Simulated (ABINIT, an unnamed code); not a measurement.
## Rb2Te (Fm-3m): G0W0 with ABINIT, start to end

How does a plane-wave GW calculation on Rb2Te (Fm-3m) run from the first input to the gap?

Program: ABINIT 10.8.3. Level of theory: LDA and many-body steps on it, plane waves. Results are calculated unless marked as measured.

### Step 1. Starting point

Symmetry: Fm-3m, No. 225, cubic system. The conventional cell has a = 8.562 Å, b = 8.562 Å, c = 8.562 Å, α = 90.00°, β = 90.00°, γ = 90.00°. Nearest to Rb lie 4 Te at 3.71 Å. Nearest to Te lie 8 Rb at 3.71 Å. Farther neighbours and most contacts between anions are not listed.

As a file:

```cif
data_structure
_symmetry_space_group_name_H-M 'P 1'
_symmetry_Int_Tables_number 1
_cell_length_a 6.0544
_cell_length_b 6.0544
_cell_length_c 6.0544
_cell_angle_alpha 60.000
_cell_angle_beta 60.000
_cell_angle_gamma 60.000
_cell_volume 156.93
loop_
_atom_site_label
_atom_site_type_symbol
_atom_site_fract_x
_atom_site_fract_y
_atom_site_fract_z
_atom_site_occupancy
Rb1 Rb 0.25000 0.25000 0.25000 1
Rb2 Rb 0.75000 0.75000 0.75000 1
Te3 Te 0.00000 0.00000 0.00000 1
```

The cell and positions are those that the Materials Project relaxed with its own functionals (PBE, PBE+U or r2SCAN), kept fixed. Spin-orbit coupling is left out unless a step names it.

### Step 2. Ground state

This step: ABINIT 10.8.3; DFT, LDA, plane waves, norm-conserving pseudopotentials.

The ground-state density comes first.

File run.abi:

```
acell 3*1.0 Angstrom
rprim 
  -0.000000000000 4.281104429000 4.281104429000
  4.281104429000 -0.000000000000 4.281104429000
  4.281104429000 4.281104429000 -0.000000000000
ntypat 2
znucl 37 52
natom 3
typat 1 1 2
xred 
  0.250000000000 0.250000000000 0.250000000000
  0.750000000000 0.750000000000 0.750000000000
  0.000000000000 0.000000000000 0.000000000000
pp_dirpath "pseudos"
pseudos "Rb.upf, Te.upf"
ecut 39
ngkpt 4 4 4
nshiftk 1
shiftk 0 0 0
kptopt 1
chksymbreak 0
nband 26
occopt 1
tolvrs 1e-10
nstep 60
prtwf 0
optforces 0
optstress 0
indata_prefix "in"
outdata_prefix "out"
tmpdata_prefix "tmp"
```

The run is started by

```sh
OMP_NUM_THREADS=1 mpirun -n 4 abinit run.abi > log
```

Numbers of over 12 decimals in the logs are rounded to 6 here.

What it wrote:

```text
.Version 10.8.3 of ABINIT. v10.8.2 released Aug 2026.

 Symmetries : space group Fm -3 m (#225); Bravais cF (face-center cubic)
================================================================================
 Values of the parameters that define the memory need of the present run
     intxc =       0    ionmov =       0      iscf =       7    lmnmax =       6
     lnmax =       6     mgfft =      72  mpssoang =       3    mqgrid =    3001
     natom =       3  nloc_mem =       1    nspden =       1   nspinor =       1
    nsppol =       1      nsym =      48    n1xccc =    2501    ntypat =       2
    occopt =       1   xclevel =       1
-    mband =          26        mffmem =           1         mkmem =           2
       mpw =       12392          nfft =      373248          nkpt =           8
================================================================================
  Rough estimation (10% accuracy) of disk space for files :
================================================================================

--------------------------------------------------------------------------------
------------- Echo of variables that govern the present computation ------------
--------------------------------------------------------------------------------
 -outvars: echo values of preprocessed input variables --------
            acell      1.8897261259E+00  1.8897261259E+00  1.8897261259E+00 Bohr

      chksymbreak           0
             ecut      3.90000000E+01 Hartree
-          fftalg         312

              ixc       -1012
              kpt      0.00000000E+00  0.00000000E+00  0.00000000E+00
                       2.50000000E-01  0.00000000E+00  0.00000000E+00
                       5.00000000E-01  0.00000000E+00  0.00000000E+00
                       2.50000000E-01  2.50000000E-01  0.00000000E+00
                       5.00000000E-01  2.50000000E-01  0.00000000E+00
                      -2.50000000E-01  2.50000000E-01  0.00000000E+00
                       5.00000000E-01  5.00000000E-01  0.00000000E+00
                      -2.50000000E-01  5.00000000E-01  2.50000000E-01
         kptrlatt        4    0    0      0    4    0      0    0    4
          kptrlen      4.57646008E+01
P           mkmem           2
            natom           3
            nband          26
            ngfft          72      72      72
             nkpt           8
            nstep          60
             nsym          48
           ntypat           2
              occ      2.000000  2.000000  2.000000  2.000000  2.000000  2.000000
                       2.000000  2.000000  2.000000  2.000000  2.000000  2.000000
                       2.000000  2.000000  2.000000  2.000000  2.000000  2.000000
                       2.000000  2.000000  2.000000  0.000000  0.000000  0.000000
                       0.000000  0.000000
        optforces           0
        optstress           0
            prtwf           0
            rprim     -0.0000000000E+00  4.2811044290E+00  4.2811044290E+00
                       4.2811044290E+00 -0.0000000000E+00  4.2811044290E+00
                       4.2811044290E+00  4.2811044290E+00 -0.0000000000E+00
          spgroup         225

           tolvrs      1.00000000E-10

             xred      2.5000000000E-01  2.5000000000E-01  2.5000000000E-01
                       7.5000000000E-01  7.5000000000E-01  7.5000000000E-01
[...]
znucl       37.00000   52.00000

================================================================================

 chkinp: Checking input parameters for consistency.

================================================================================
== DATASET  1 ==================================================================
-   mpi_nproc: 4, omp_nthreads: 1 (-1 if OMP is not activated)

--- !DatasetInfo
iteration_state: {dtset: 1, }
dimensions: {natom: 3, nkpt: 8, mband: 26, nsppol: 1, nspinor: 1, nspden: 1, mpw: 12392, }
cutoff_energies: {ecut:  39.0, pawecutdg:  -1.0, }
electrons: {nelect:   4.20000000E+01, charge:   0.00000000E+00, occopt:   1.00000000E+00, tsmear:   1.00000000E-02, }

 Real(R)+Recip(G) space primitive vectors, cartesian coordinates (Bohr,Bohr^-1):
 R(1)=  0.0000000  8.0901149  8.0901149  G(1)= -0.0618038  0.0618038  0.0618038
 R(2)=  8.0901149  0.0000000  8.0901149  G(2)=  0.0618038 -0.0618038  0.0618038
 R(3)=  8.0901149  8.0901149  0.0000000  G(3)=  0.0618038  0.0618038 -0.0618038
 Unit cell volume ucvol=  1.0589954E+03 bohr^3
 Angles (23,13,12)=  6.00000000E+01  6.00000000E+01  6.00000000E+01 degrees

 getcut: wavevector=  0.0000  0.0000  0.0000  ngfft=  72  72  72
         ecut(hartree)=     39.000   => boxcut(ratio)=   2.23854

 getcut : COMMENT -
  Note that boxcut > 2.2 ; recall that boxcut=Gcut(box)/Gcut(sphere) = 2
  is sufficient for exact treatment of convolution.
  Such a large boxcut is a waste : you could raise ecut
  e.g. ecut=   48.857965 Hartrees makes boxcut=2

--- Pseudopotential description ------------------------------------------------
- Rb Generated using ONCVPSP code by D. R. Hamann
- 37.00000   9.00000  180309                  znucl, zion, pspdat
12 -1012 2 -1 2226                            pspcod,pspxc,lmax,lloc,mmax
     nproj     2     2     2
  pspatm : epsatm=   34.43095479
         --- l  ekb(1:nproj) -->
[...]
pspatm: atomic psp has been read  and splines computed

- Te Generated using ONCVPSP code by D. R. Hamann
- 52.00000  24.00000  180309                  znucl, zion, pspdat
12 -1012 2 -1 1278                            pspcod,pspxc,lmax,lloc,mmax
     nproj     2     2     2
  pspatm : epsatm=   29.40961451
         --- l  ekb(1:nproj) -->
[...]
pspatm: atomic psp has been read  and splines computed

   4.12740401E+03                                ecore*ucvol(ha*bohr**3)
--------------------------------------------------------------------------------

_setup2: Arith. and geom. avg. npw (full set) are   12324.609   12324.585

================================================================================

--- !BeginCycle
iteration_state: {dtset: 1, }
solver: {iscf: 7, nstep: 60, nline: 4, wfoptalg: 0, }
tolerances: {tolvrs: 1.00E-10, }

     iter   Etot(hartree)      deltaE(h)  residm     vres2
 ETOT  1  -333.54523153088    -3.335E+02 1.030E+00 3.539E+01
 ETOT  2  -335.21779227712    -1.673E+00 5.775E-03 1.294E+03
 ETOT  3  -335.23935445016    -2.156E-02 3.966E-03 8.785E+02
 ETOT  4  -335.27087561497    -3.152E-02 1.203E-03 1.932E+02
 ETOT  5  -335.28032317949    -9.448E-03 1.551E-03 6.894E-01
 ETOT  6  -335.28016170464     1.615E-04 1.547E-03 4.170E+00
 ETOT  7  -335.28016959351    -7.889E-06 5.158E-04 3.959E+00
 ETOT  8  -335.28034269489    -1.731E-04 2.276E-04 2.087E-01
 ETOT  9  -335.28035098800    -8.293E-06 1.450E-04 2.403E-02
 ETOT 10  -335.28035211178    -1.124E-06 6.721E-05 4.322E-05
 ETOT 11  -335.28035211372    -1.945E-09 5.616E-05 1.394E-06
 ETOT 12  -335.28035211383    -1.054E-10 5.063E-05 1.134E-08
 ETOT 13  -335.28035211391    -8.419E-11 2.101E-05 3.825E-10
 ETOT 14  -335.28035211388     3.274E-11 3.849E-05 1.240E-11

 At SCF step   14       vres2   =  1.24E-11 < tolvrs=  1.00E-10 =>converged.

--- !ResultsGS
iteration_state: {dtset: 1, }
comment   : Summary of ground state results
lattice_vectors:
- [ -0.0000000,   8.0901149,   8.0901149, ]
- [  8.0901149,  -0.0000000,   8.0901149, ]
- [  8.0901149,   8.0901149,  -0.0000000, ]
lattice_lengths: [  11.44115,   11.44115,   11.44115, ]
lattice_angles: [ 60.000,  60.000,  60.000, ] # degrees, (23, 13, 12)
lattice_volume:   1.0589954E+03
convergence: {deltae:  3.274E-11, res2:  1.240E-11, residm:  3.849E-05, diffor:  0.000E+00, }
etotal    :  -3.35280352E+02
entropy   :   0.00000000E+00
fermie    :   1.24387312E-02
cartesian_stress_tensor: null
pressure_GPa: null
xred      :
- [  2.5000E-01,   2.5000E-01,   2.5000E-01, Rb]
- [  7.5000E-01,   7.5000E-01,   7.5000E-01, Rb]
- [  0.0000E+00,   0.0000E+00,   0.0000E+00, Te]
cartesian_forces: null
force_length_stats: {min: null, max: null, mean: null, }

 Integrated electronic density in atomic spheres:
 ------------------------------------------------
 Atom  Sphere_radius  Integrated_density
[...]
2        2.00000          6.01090557
    3        2.00000         19.96714292
================================================================================

 ----iterations are completed or convergence reached----

 Mean square residual over all n,k,spin=   21.764E-08; max=  38.489E-06
 reduced coordinates (array xred) for    3 atoms
       0.250000000000      0.250000000000      0.250000000000
       0.750000000000      0.750000000000      0.750000000000
       0.000000000000      0.000000000000      0.000000000000
 rms dE/dt=  0.0000E+00; max dE/dt=  0.0000E+00; dE/dt below (all hartree)
    1       0.000000000000      0.000000000000      0.000000000000
    2       0.000000000000      0.000000000000      0.000000000000
    3       0.000000000000      0.000000000000      0.000000000000

 cartesian coordinates (angstrom) at end:
    1      2.140552     2.140552     2.140552
    2      6.421657     6.421657     6.421657
    3      0.000000     0.000000     0.000000
 length scales=  1.889726125908  1.889726125908  1.889726125908 bohr
              =  1.000000000000  1.000000000000  1.000000000000 angstroms
 prteigrs : about to open file out_EIG
 Fermi (or HOMO) energy (hartree) =   0.01244   Average Vxc (hartree)=  -0.26921
 Eigenvalues (hartree) for nkpt=   8  k points:
 kpt#   1, nband= 26, wtk=  0.01563, kpt=  0.0000  0.0000  0.0000 (reduced coord)
  -5.74116   -3.91045   -3.91045   -3.91045   -1.24478   -1.24478   -1.24478   -1.24463
  -1.24463   -0.95739   -0.95602   -0.37630   -0.37630   -0.37630   -0.36959   -0.36959
  -0.36959   -0.30528    0.00496    0.00496    0.00496    0.07300    0.16874    0.16874
   0.24042    0.24042
 prteigrs : prtvol=0 or 1, do not print more k-points.

--- !EnergyTerms
iteration_state     : {dtset: 1, }
comment             : Components of total free energy in Hartree
kinetic             :  1.08899244453760E+02
hartree             :  1.40481968241989E+02
xc                  : -5.06558738987577E+01
Ewald energy        : -1.31426984518588E+02
psp_core            :  3.89747124037244E+00
local_psp           : -3.88314807172053E+02
non_local_psp       : -1.81613704606019E+01
total_energy        : -3.35280352113880E+02
total_energy_eV     : -9.12344316205930E+03
band_energy         : -5.62873093405282E+01

== END DATASET(S) ==============================================================
================================================================================

 -outvars: echo values of variables after computation  --------
           etotal     -3.3528035211E+02
            nband          26
             nkpt           8
          spgroup         225
 [... the other variables as echoed above ...]

 Calculation completed.
```

It took 29 s on 4 MPI ranks of Intel Xeon 6975P-C (Granite Rapids), shared host; peak memory 0.66 GiB; 1.9 min of CPU time.

Numbers from this step:

- total energy: -9123.4432 eV
- gap: 1.648 eV
- k of the valence top: 0.5, 0.5, 0
- k of the conduction bottom: 0, 0, 0
- least direct gap: 1.851 eV

The gap is indirect, with the least direct gap 0.20 eV higher.

(Continued in part 2 of 3.)

[Paths, hosts, dates, memory and timing lines, banners, echoed tables and standing remarks are left out of the program output.]

[Logs are printed without paths, hosts, clocks, repeated set-up lines and the standing remarks that a program may print on its own settings, such as how far it seeks lower states.]

[Runs of the session that timed out or met a known fault of the program may be left out.]

[Hosts, paths, dates, database ids (printed as entryN), source tags and the programs' standing remarks are cut or masked in the printed files.]

[G0W0 gaps are taken among the corrected bands and points alone; a level outside them can change the order at an edge.]

[Where the unnamed code stands beside ABINIT at settings called matched, ABINIT's density can come from a denser mesh and the files from another edition; pairs whose starting gaps differed by over 0.03 eV were left out, so agreement reads better than it is.]
